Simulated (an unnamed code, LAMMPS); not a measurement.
# A vacancy of Ti at several sites of glassy 29TiO2-71Al2O3 (mol %) (137 atoms)

Aim: make a vacancy of Ti at several sites of glassy 29TiO2-71Al2O3 (mol %) (137 atoms), relax each, and compare their energies.

Main program and level: unnamed code; Kohn-Sham DFT, LDA, PAW (set soft_2), plane waves.

### 1. Starting point

The cell holds 137 atoms: 9 Ti, 44 Al and 84 O. Cell: a = 11.391 Å, b = 11.391 Å, c = 11.391 Å, α = 90.0°, β = 90.0°, γ = 90.0°. 137 atoms (9 Ti, 44 Al, 84 O) placed at random at 3.12 g/cm³, melted at 4000 K for 10 ps at fixed volume with the Morse and Coulomb pair potential with partial charges (Pedone, Malavasi, Menziani, Cormack and Segre, J. Phys. Chem. B 110, 11780 (2006)). Quenched from 4000 K to 300 K at 1000 K/ps and fixed volume, held 10 ps at zero pressure.

What the set-up can't give: The quench rate of 1000 K/ps is orders of magnitude faster than experiment, which tends to freeze in extra defects. The starting topology of bonds comes from the classical model, and needn't be the one that DFT or experiment would give. Only the Γ point is sampled, in a cell whose shortest periodic width is 11 Å.

### 2. Single point at the start

The forces at the start show how far the geometry lies from a minimum of this functional.

Input file input.yaml:

```yaml
crystal:
  lattice:
    - [11.39091, 0.0, 0.0]
    - [0.0, 11.39091, 0.0]
    - [0.0, 0.0, 11.39091]
  atoms:
    - { symbol: Ti, position: [0.76532, 0.97544, 0.0438] }
    - { symbol: Ti, position: [0.51792, 0.70657, 0.83575] }
    - { symbol: Ti, position: [0.79882, 0.00046, 0.31931] }
    - { symbol: Ti, position: [0.39481, 0.86204, 0.5312] }
    - { symbol: Ti, position: [0.2621, 0.5463, 0.12116] }
    - { symbol: Ti, position: [0.55055, 0.22391, 0.29851] }
    - { symbol: Ti, position: [0.49336, 0.07965, 0.97444] }
    - { symbol: Ti, position: [0.37971, 0.62666, 0.35459] }
    - { symbol: Ti, position: [0.06145, 0.1174, 0.21189] }
    - { symbol: Al, position: [0.44379, 0.80101, 0.09434] }
    - { symbol: Al, position: [0.46215, 0.95688, 0.27703] }
    - { symbol: Al, position: [0.0764, 0.12446, 0.77071] }
    - { symbol: Al, position: [0.21503, 0.86133, 0.3293] }
    - { symbol: Al, position: [0.63674, 0.50265, 0.86258] }
    - { symbol: Al, position: [0.33838, 0.92059, 0.81751] }
    - { symbol: Al, position: [0.9887, 0.82946, 0.16374] }
    - { symbol: Al, position: [0.64559, 0.32244, 0.02924] }
    - { symbol: Al, position: [0.64945, 0.73369, 0.29882] }
    - { symbol: Al, position: [0.55534, 0.58793, 0.11052] }
    - { symbol: Al, position: [0.74326, 0.25645, 0.76244] }
    - { symbol: Al, position: [0.18936, 0.79711, 0.99606] }
    - { symbol: Al, position: [0.93797, 0.90007, 0.74634] }
    - { symbol: Al, position: [0.81488, 0.27208, 0.18416] }
    - { symbol: Al, position: [0.60344, 0.69317, 0.54262] }
    - { symbol: Al, position: [0.92029, 0.205, 0.96618] }
    - { symbol: Al, position: [0.31355, 0.2664, 0.48207] }
    - { symbol: Al, position: [0.32772, 0.09836, 0.65056] }
    - { symbol: Al, position: [0.27976, 0.30076, 0.26581] }
    - { symbol: Al, position: [0.08815, 0.80513, 0.54574] }
    - { symbol: Al, position: [0.10674, 0.06785, 0.4949] }
    - { symbol: Al, position: [0.79795, 0.69022, 0.70924] }
    - { symbol: Al, position: [0.06275, 0.64572, 0.29282] }
    [... 99 atom lines left out ...]
    - { symbol: O, position: [0.59626, 0.83679, 0.79823] }
    - { symbol: O, position: [0.93227, 0.6924, 0.19923] }
    - { symbol: O, position: [0.74094, 0.78011, 0.57938] }
    - { symbol: O, position: [0.33177, 0.94499, 0.65616] }
    - { symbol: O, position: [0.87708, 0.2059, 0.81105] }
    - { symbol: O, position: [0.21927, 0.17637, 0.21152] }
kpoints:
  mp_grid: { grid: [1, 1, 1] }
hamiltonian:
  xc: lda
scf:
  occupations: { method: fixed }
output:
  forces: true
```

Run with:

```sh
$ dft run input.yaml --threads 4 --pin off --max-ram 8192MiB --backend cpu --events-out ev --progress --plain --runs-dir out
```

Numbers of over 12 decimals in the logs are rounded to 6 here.

Output:

```text
Engine: dft, aarch64-unknown-linux-gnu
Pseudopotentials: kind: paw
Pseudopotential: Ti, paw, valence charge 12, recommended cutoff 420 eV (normal), Ti.paw
Pseudopotential: Al, paw, valence charge 3, recommended cutoff 420 eV (normal), Al.paw
Pseudopotential: O, paw, valence charge 6, recommended cutoff 420 eV (normal), O.paw
[... 3 lines on functional and potentials left out ...]
Crystal: 137 atoms, lattice volume = 1478.003 Å³
Basis set: ecut = 420 eV, 28887 PW (Γ)
Bands: 509, of which v1, the nominal top of the filled ones, is band 372 counted from 1 (371 counted from 0)
Symmetry: 1 space group operations
Space group: P1 (ITA 1), of the structure as read, at distance tolerance 1.1e-4 Å
k-points: 1
[... 10 lines on functional and potentials left out ...]
Initial density: superposition of atomic densities (neutral atoms: chi_scale 0, normalization atom), corrected by the library's trained network
Initial wavefunctions: pseudopotential atomic-orbital guess
Functional: x = slater, c = lda
SCF iter   1: F=—  HF=-91447.266553 eV  |F-HF|=—  |Δ(HF+E_count)|=         —  Δρ=1.60e-2  dr2=3.58e0  ethr=1.77e-3  ⟨swp⟩=5.0  Hψ=1590  notcnv=0  defer=135
preconditioner: auto → Resta (q_TF=auto, 2.433 Å⁻¹)  ε∞=4.3  [insulator: Δε(μ)=2.360 eV  Ē_g=13.728 eV  n_scr=364 (ndim 8)  ℏωp=25.0 eV  f_vac=0.036  ε∞_Penn≈4.3]
SCF iter   2: F=—  HF=-91446.384131 eV  |F-HF|=—  |Δ(HF+E_count)|=   8.82e-1  Δρ=6.52e-3  dr2=5.23e-1  ethr=4.81e-4  ⟨swp⟩=2.0  Hψ=793  notcnv=0  defer=132
SCF iter   3: F=—  HF=-91446.294322 eV  |F-HF|=—  |Δ(HF+E_count)|=   8.98e-2  Δρ=2.88e-3  dr2=1.16e-1  ethr=7.03e-5  ⟨swp⟩=3.0  Hψ=755  notcnv=0  defer=114
automatic band count: iteration 3 solves 488 bands in place of 509: the levels show a gap, and the empty bands left out lie too high to hold charge; the band table lists the bands solved (type scf.n_extra_bands for more)
SCF iter   4: F=—  HF=-91446.272986 eV  |F-HF|=—  |Δ(HF+E_count)|=   2.13e-2  Δρ=1.31e-3  dr2=2.62e-2  ethr=1.56e-5  ⟨swp⟩=3.0  Hψ=641  notcnv=0  defer=114
SCF iter   5: F=—  HF=-91446.266294 eV  |F-HF|=—  |Δ(HF+E_count)|=   6.69e-3  Δρ=4.99e-4  dr2=4.11e-3  ethr=3.52e-6  ⟨swp⟩=2.0  Hψ=640  notcnv=0  defer=114
SCF iter   6: F=—  HF=-91446.265482 eV  |F-HF|=—  |Δ(HF+E_count)|=   8.13e-4  Δρ=1.66e-4  dr2=4.91e-4  ethr=5.52e-7  ⟨swp⟩=2.0  Hψ=719  notcnv=0  defer=114
SCF iter   7: F=—  HF=-91446.265417 eV  |F-HF|=—  |Δ(HF+E_count)|=   6.50e-5  Δρ=7.35e-5  dr2=9.77e-5  ethr=6.59e-8  ⟨swp⟩=2.0  Hψ=636  notcnv=0  defer=112
SCF iter   8: F=—  HF=-91446.265391 eV  |F-HF|=—  |Δ(HF+E_count)|=   2.56e-5  Δρ=3.60e-5  dr2=2.16e-5  ethr=1.31e-8  ⟨swp⟩=2.0  Hψ=844  notcnv=0  defer=112
SCF iter   9: F=—  HF=-91446.265388 eV  |F-HF|=—  |Δ(HF+E_count)|=   3.09e-6  Δρ=1.33e-5  dr2=2.80e-6  ethr=2.91e-9  ⟨swp⟩=2.0  Hψ=734  notcnv=0  defer=112
SCF iter  10: F=—  HF=-91446.265388 eV  |F-HF|=—  |Δ(HF+E_count)|=   2.59e-8  Δρ=8.65e-6  dr2=1.21e-6  ethr=3.76e-10  ⟨swp⟩=2.0  Hψ=748  notcnv=0  defer=112
SCF iter  11: F=—  HF=-91446.265388 eV  |F-HF|=—  |Δ(HF+E_count)|=   6.68e-8  Δρ=4.45e-6  dr2=3.11e-7  ethr=1.63e-10  ⟨swp⟩=2.0  Hψ=747  notcnv=0  defer=112
SCF iter  12: F=-91446.265388 eV  HF=-91446.265388 eV  |F-HF|=4.25e-8  |Δ(HF+E_count)|=   2.56e-8  Δρ=1.98e-6  dr2=6.59e-8  ethr=1.34e-11  ⟨swp⟩=4.0  Hψ=1277  notcnv=0
SCF 1 converged in 12 iterations: F = -91446.265388 eV  dr2 = 6.59e-8
  greatest PAW one-centre occupation: 0.999 electrons in one spin orbital (limit 2), on the Ti atom at site 0 (counted from 0), in its partial waves of l = 0
SCF converged after 12 iterations
Free energy (F): -91446.265388 eV
Harris-Foulkes:  -91446.265388 eV  (|F-HF|=4.25e-8)
Internal energy: -91446.265388 eV  (E = F + TS)
E sigma→0 (E₀):  -91446.265388 eV
Fermi energy:    5.761596 eV
--- Per-component energies (eV) ---
  E_band       = -3043.584758
  E_kinetic    = 18469.867711
  E_local      = -47557.182083  (includes V_loc(G=0)·N_el)
  E_nonlocal   = 4734.246327
  E_hartree    = 18246.047688
  E_xc         = -8776.586296
  E_vxc        = -10325.333812  (∫ρ·V_xc dr)
  E_paw        = -40905.631763  (= ΣΔE_a)
  E_vpaw       = -4857.501839  (= ΣTr[D̂ρ^β])
  E_aug_tail   = 0.216263  (compensation charges beyond the density's cutoff)
  E_ewald      = -35670.769720
  E_core_change = 13.526485  (= ΣΔE_core)
  E_smearing   = -0.000000  (= −TS)
  E_closure    = 0.000000  (closes the sum)
  Σ components = -91446.265388   (vs F -91446.265388, Δ=0.00e0)
--- Forces (eV/Å), atoms counted from 1 ---
  atom   1  Ti     0.45481074     1.12070690     1.01348310
  atom   2  Ti     1.50632554     0.77271546     0.48931847
  atom   3  Ti     1.64340661    -1.34122225    -2.99413045
  atom   4  Ti    -0.10928422     0.39646864    -0.64655735
  atom   5  Ti    -1.16968290    -0.21733279    -0.70345379
  atom   6  Ti    -0.04083127    -0.63700453     0.70175129
  atom   7  Ti     0.47874716    -0.22950650    -0.33595450
  atom   8  Ti    -2.09035378    -0.40957753     2.30781608
  atom   9  Ti    -0.89516047    -0.17502989     0.85610538
  atom  10  Al    -1.84181605    -0.64390487    -1.23107763
  atom  11  Al    -0.51181542    -0.05400973    -1.49524198
  atom  12  Al     0.08736836     0.80484112     0.17365408
  atom  13  Al     1.12287787     1.15109338     0.63594648
  atom  14  Al     0.70647779    -0.99474994     1.08896543
[...]
atom 136  O      0.85540570    -0.18258206     0.21604981
  atom 137  O     -0.14688942    -1.11105499    -0.62802342
  max |Σ_I F_I| component: 2.05e-4 eV/Å
```

Run time: 21 s. Hardware: 4 threads of Arm Neoverse V2, shared host; peak memory 2 GiB.

The r.m.s. force at the start is 0.94 eV/Å.

### 3. Relaxation

The atoms are relaxed in the fixed cell, aiming at the force tolerance of the input.

Input file input.yaml:

```yaml
crystal:
  lattice:
    - [11.39091, 0.0, 0.0]
    - [0.0, 11.39091, 0.0]
    - [0.0, 0.0, 11.39091]
  atoms:
    [... the 137 atom lines of step 2 ...]
kpoints:
  mp_grid: { grid: [1, 1, 1] }
hamiltonian:
  xc: lda
scf:
  occupations: { method: fixed }
output:
  forces: true
relax:
  f_tol: 0.05
  max_steps: 120
```

Output:

```text
[...]
Crystal: 137 atoms, lattice volume = 1478.003 Å³
Basis set: ecut = 420 eV, 28887 PW (Γ)
Bands: 509, of which v1, the nominal top of the filled ones, is band 372 counted from 1 (371 counted from 0)
Symmetry: 1 space group operations
[...]
k-points: 1
[...]
SCF iter   1: F=—  HF=-91447.266552 eV  |F-HF|=—  |Δ(HF+E_count)|=         —  Δρ=1.60e-2  dr2=3.58e0  ethr=1.77e-3  ⟨swp⟩=5.0  Hψ=1590  notcnv=0  defer=135
[...]
SCF iter   8: F=-91446.265376 eV  HF=-91446.265391 eV  |F-HF|=1.50e-5  |Δ(HF+E_count)|=   6.92e-6  Δρ=3.57e-5  dr2=2.13e-5  ethr=8.40e-9  ⟨swp⟩=4.0  Hψ=1235  notcnv=0
SCF 1 converged in 8 iterations: F = -91446.265376 eV  dr2 = 2.13e-5
[...]
relax step   1: F+E_penalty+E_count = -91446.26537598 eV  Δ(F+E_penalty+E_count) = +0.000e0 eV  max|allowed force component| = 3.133e0 eV/Å  Δτ_max = 0.0000 Å  (8 SCF iters, dr2 threshold 6.25e-5 eV, accepted)
[... from here on, the SCF cycles and remarks between the steps are left out ...]
relax step   2: F+E_penalty+E_count = -91450.69372069 eV  Δ(F+E_penalty+E_count) = -4.428e0 eV  max|allowed force component| = 2.032e0 eV/Å  Δτ_max = 0.1138 Å  (7 SCF iters, dr2 threshold 1.00e-4 eV, accepted)
relax step   3: F+E_penalty+E_count = -91453.91256321 eV  Δ(F+E_penalty+E_count) = -3.219e0 eV  max|allowed force component| = 1.406e0 eV/Å  Δτ_max = 0.2000 Å  (8 SCF iters, dr2 threshold 1.00e-4 eV, accepted)
relax step   4: F+E_penalty+E_count = -91455.04860522 eV  Δ(F+E_penalty+E_count) = -1.136e0 eV  max|allowed force component| = 3.540e-1 eV/Å  Δτ_max = 0.2000 Å  (8 SCF iters, dr2 threshold 1.00e-4 eV, accepted)
relax step   5: F+E_penalty+E_count = -91455.24858861 eV  Δ(F+E_penalty+E_count) = -2.000e-1 eV  max|allowed force component| = 2.152e-1 eV/Å  Δτ_max = 0.2000 Å  (9 SCF iters, dr2 threshold 7.94e-6 eV, accepted)
relax step   6: F+E_penalty+E_count = -91455.15271271 eV  Δ(F+E_penalty+E_count) = +9.588e-2 eV  max|allowed force component| = 5.237e-1 eV/Å  Δτ_max = 0.2000 Å  (10 SCF iters, dr2 threshold 2.94e-6 eV, rejected (line search))
relax step   7: F+E_penalty+E_count = -91455.27749670 eV  Δ(F+E_penalty+E_count) = -2.891e-2 eV  max|allowed force component| = 2.024e-1 eV/Å  Δτ_max = 0.0659 Å  (12 SCF iters, accepted)
relax step   8: F+E_penalty+E_count = -91455.29709278 eV  Δ(F+E_penalty+E_count) = -1.960e-2 eV  max|allowed force component| = 4.762e-2 eV/Å  Δτ_max = 0.0336 Å  (7 SCF iters, dr2 threshold 1.51e-5 eV, accepted)
relax step   9: F+E_penalty+E_count = -91455.29709416 eV  Δ(F+E_penalty+E_count) = -1.387e-6 eV  max|allowed force component| = 4.764e-2 eV/Å  Δτ_max = 0.0000 Å  (5 SCF iters, accepted)
SCF converged after 5 iterations
Free energy (F): -91455.297094 eV
[...]
Internal energy: -91455.297094 eV  (E = F + TS)
E sigma→0 (E₀):  -91455.297094 eV
Fermi energy:    5.548321 eV
[...]
--- Forces (eV/Å), atoms counted from 1 ---
  atom   1  Ti    -0.01557434    -0.00249208    -0.02108792
  atom   2  Ti    -0.00566028     0.00746734     0.00540857
  atom   3  Ti     0.01700375     0.01245588     0.01832059
  atom   4  Ti    -0.00875313     0.00449901     0.01320430
  atom   5  Ti    -0.00339910    -0.01658781    -0.00761382
  atom   6  Ti    -0.01890228    -0.02348339    -0.00906663
  atom   7  Ti    -0.00277791     0.01497391    -0.00801096
  atom   8  Ti    -0.02326555     0.02162039    -0.04764210
  atom   9  Ti    -0.01420204     0.00819788     0.00461977
  atom  10  Al    -0.01997880     0.00067284     0.00638068
  atom  11  Al    -0.00889761     0.00237550    -0.01224933
  atom  12  Al     0.00729902     0.00613286    -0.00505191
  atom  13  Al     0.00066081    -0.00867659    -0.00912867
  atom  14  Al     0.00865605    -0.02930885     0.00264475
[...]
atom 136  O      0.00078242    -0.00125237    -0.00309677
  atom 137  O      0.00471858     0.00168380     0.02165696
  max |Σ_I F_I| component: 7.23e-5 eV/Å
--- Relaxed structure (9 steps of the walk, 8 accepted, 0 SCFs on fresh bases) ---
  F+E_penalty+E_count = -91455.29709416 eV   max|allowed force component| = 4.764e-2 eV/Å
  atoms:
    - { symbol: Ti, position: [0.773505, 0.982490, 0.033879] }
    - { symbol: Ti, position: [0.520878, 0.710971, 0.835063] }
    - { symbol: Ti, position: [0.807530, 0.00116774, 0.306455] }
    - { symbol: Ti, position: [0.372103, 0.829508, 0.548323] }
[...]
- { symbol: O, position: [0.225483, 0.169709, 0.203511] }
```

Elapsed: 2.1 min, on 4 threads; peak memory 2 GiB.

The relaxation converged after 9 steps, 9.03 eV below its start, with a largest force component of 0.048 eV/Å.

(Part 1 of 3 ends here.)

[Logs are printed without paths, hosts, clocks, repeated set-up lines and the standing remarks that a program may print on its own settings, such as how far it seeks lower states.]

[Hosts, paths, dates, database ids (printed as entryN), source tags and the programs' standing remarks are cut or masked in the printed files.]
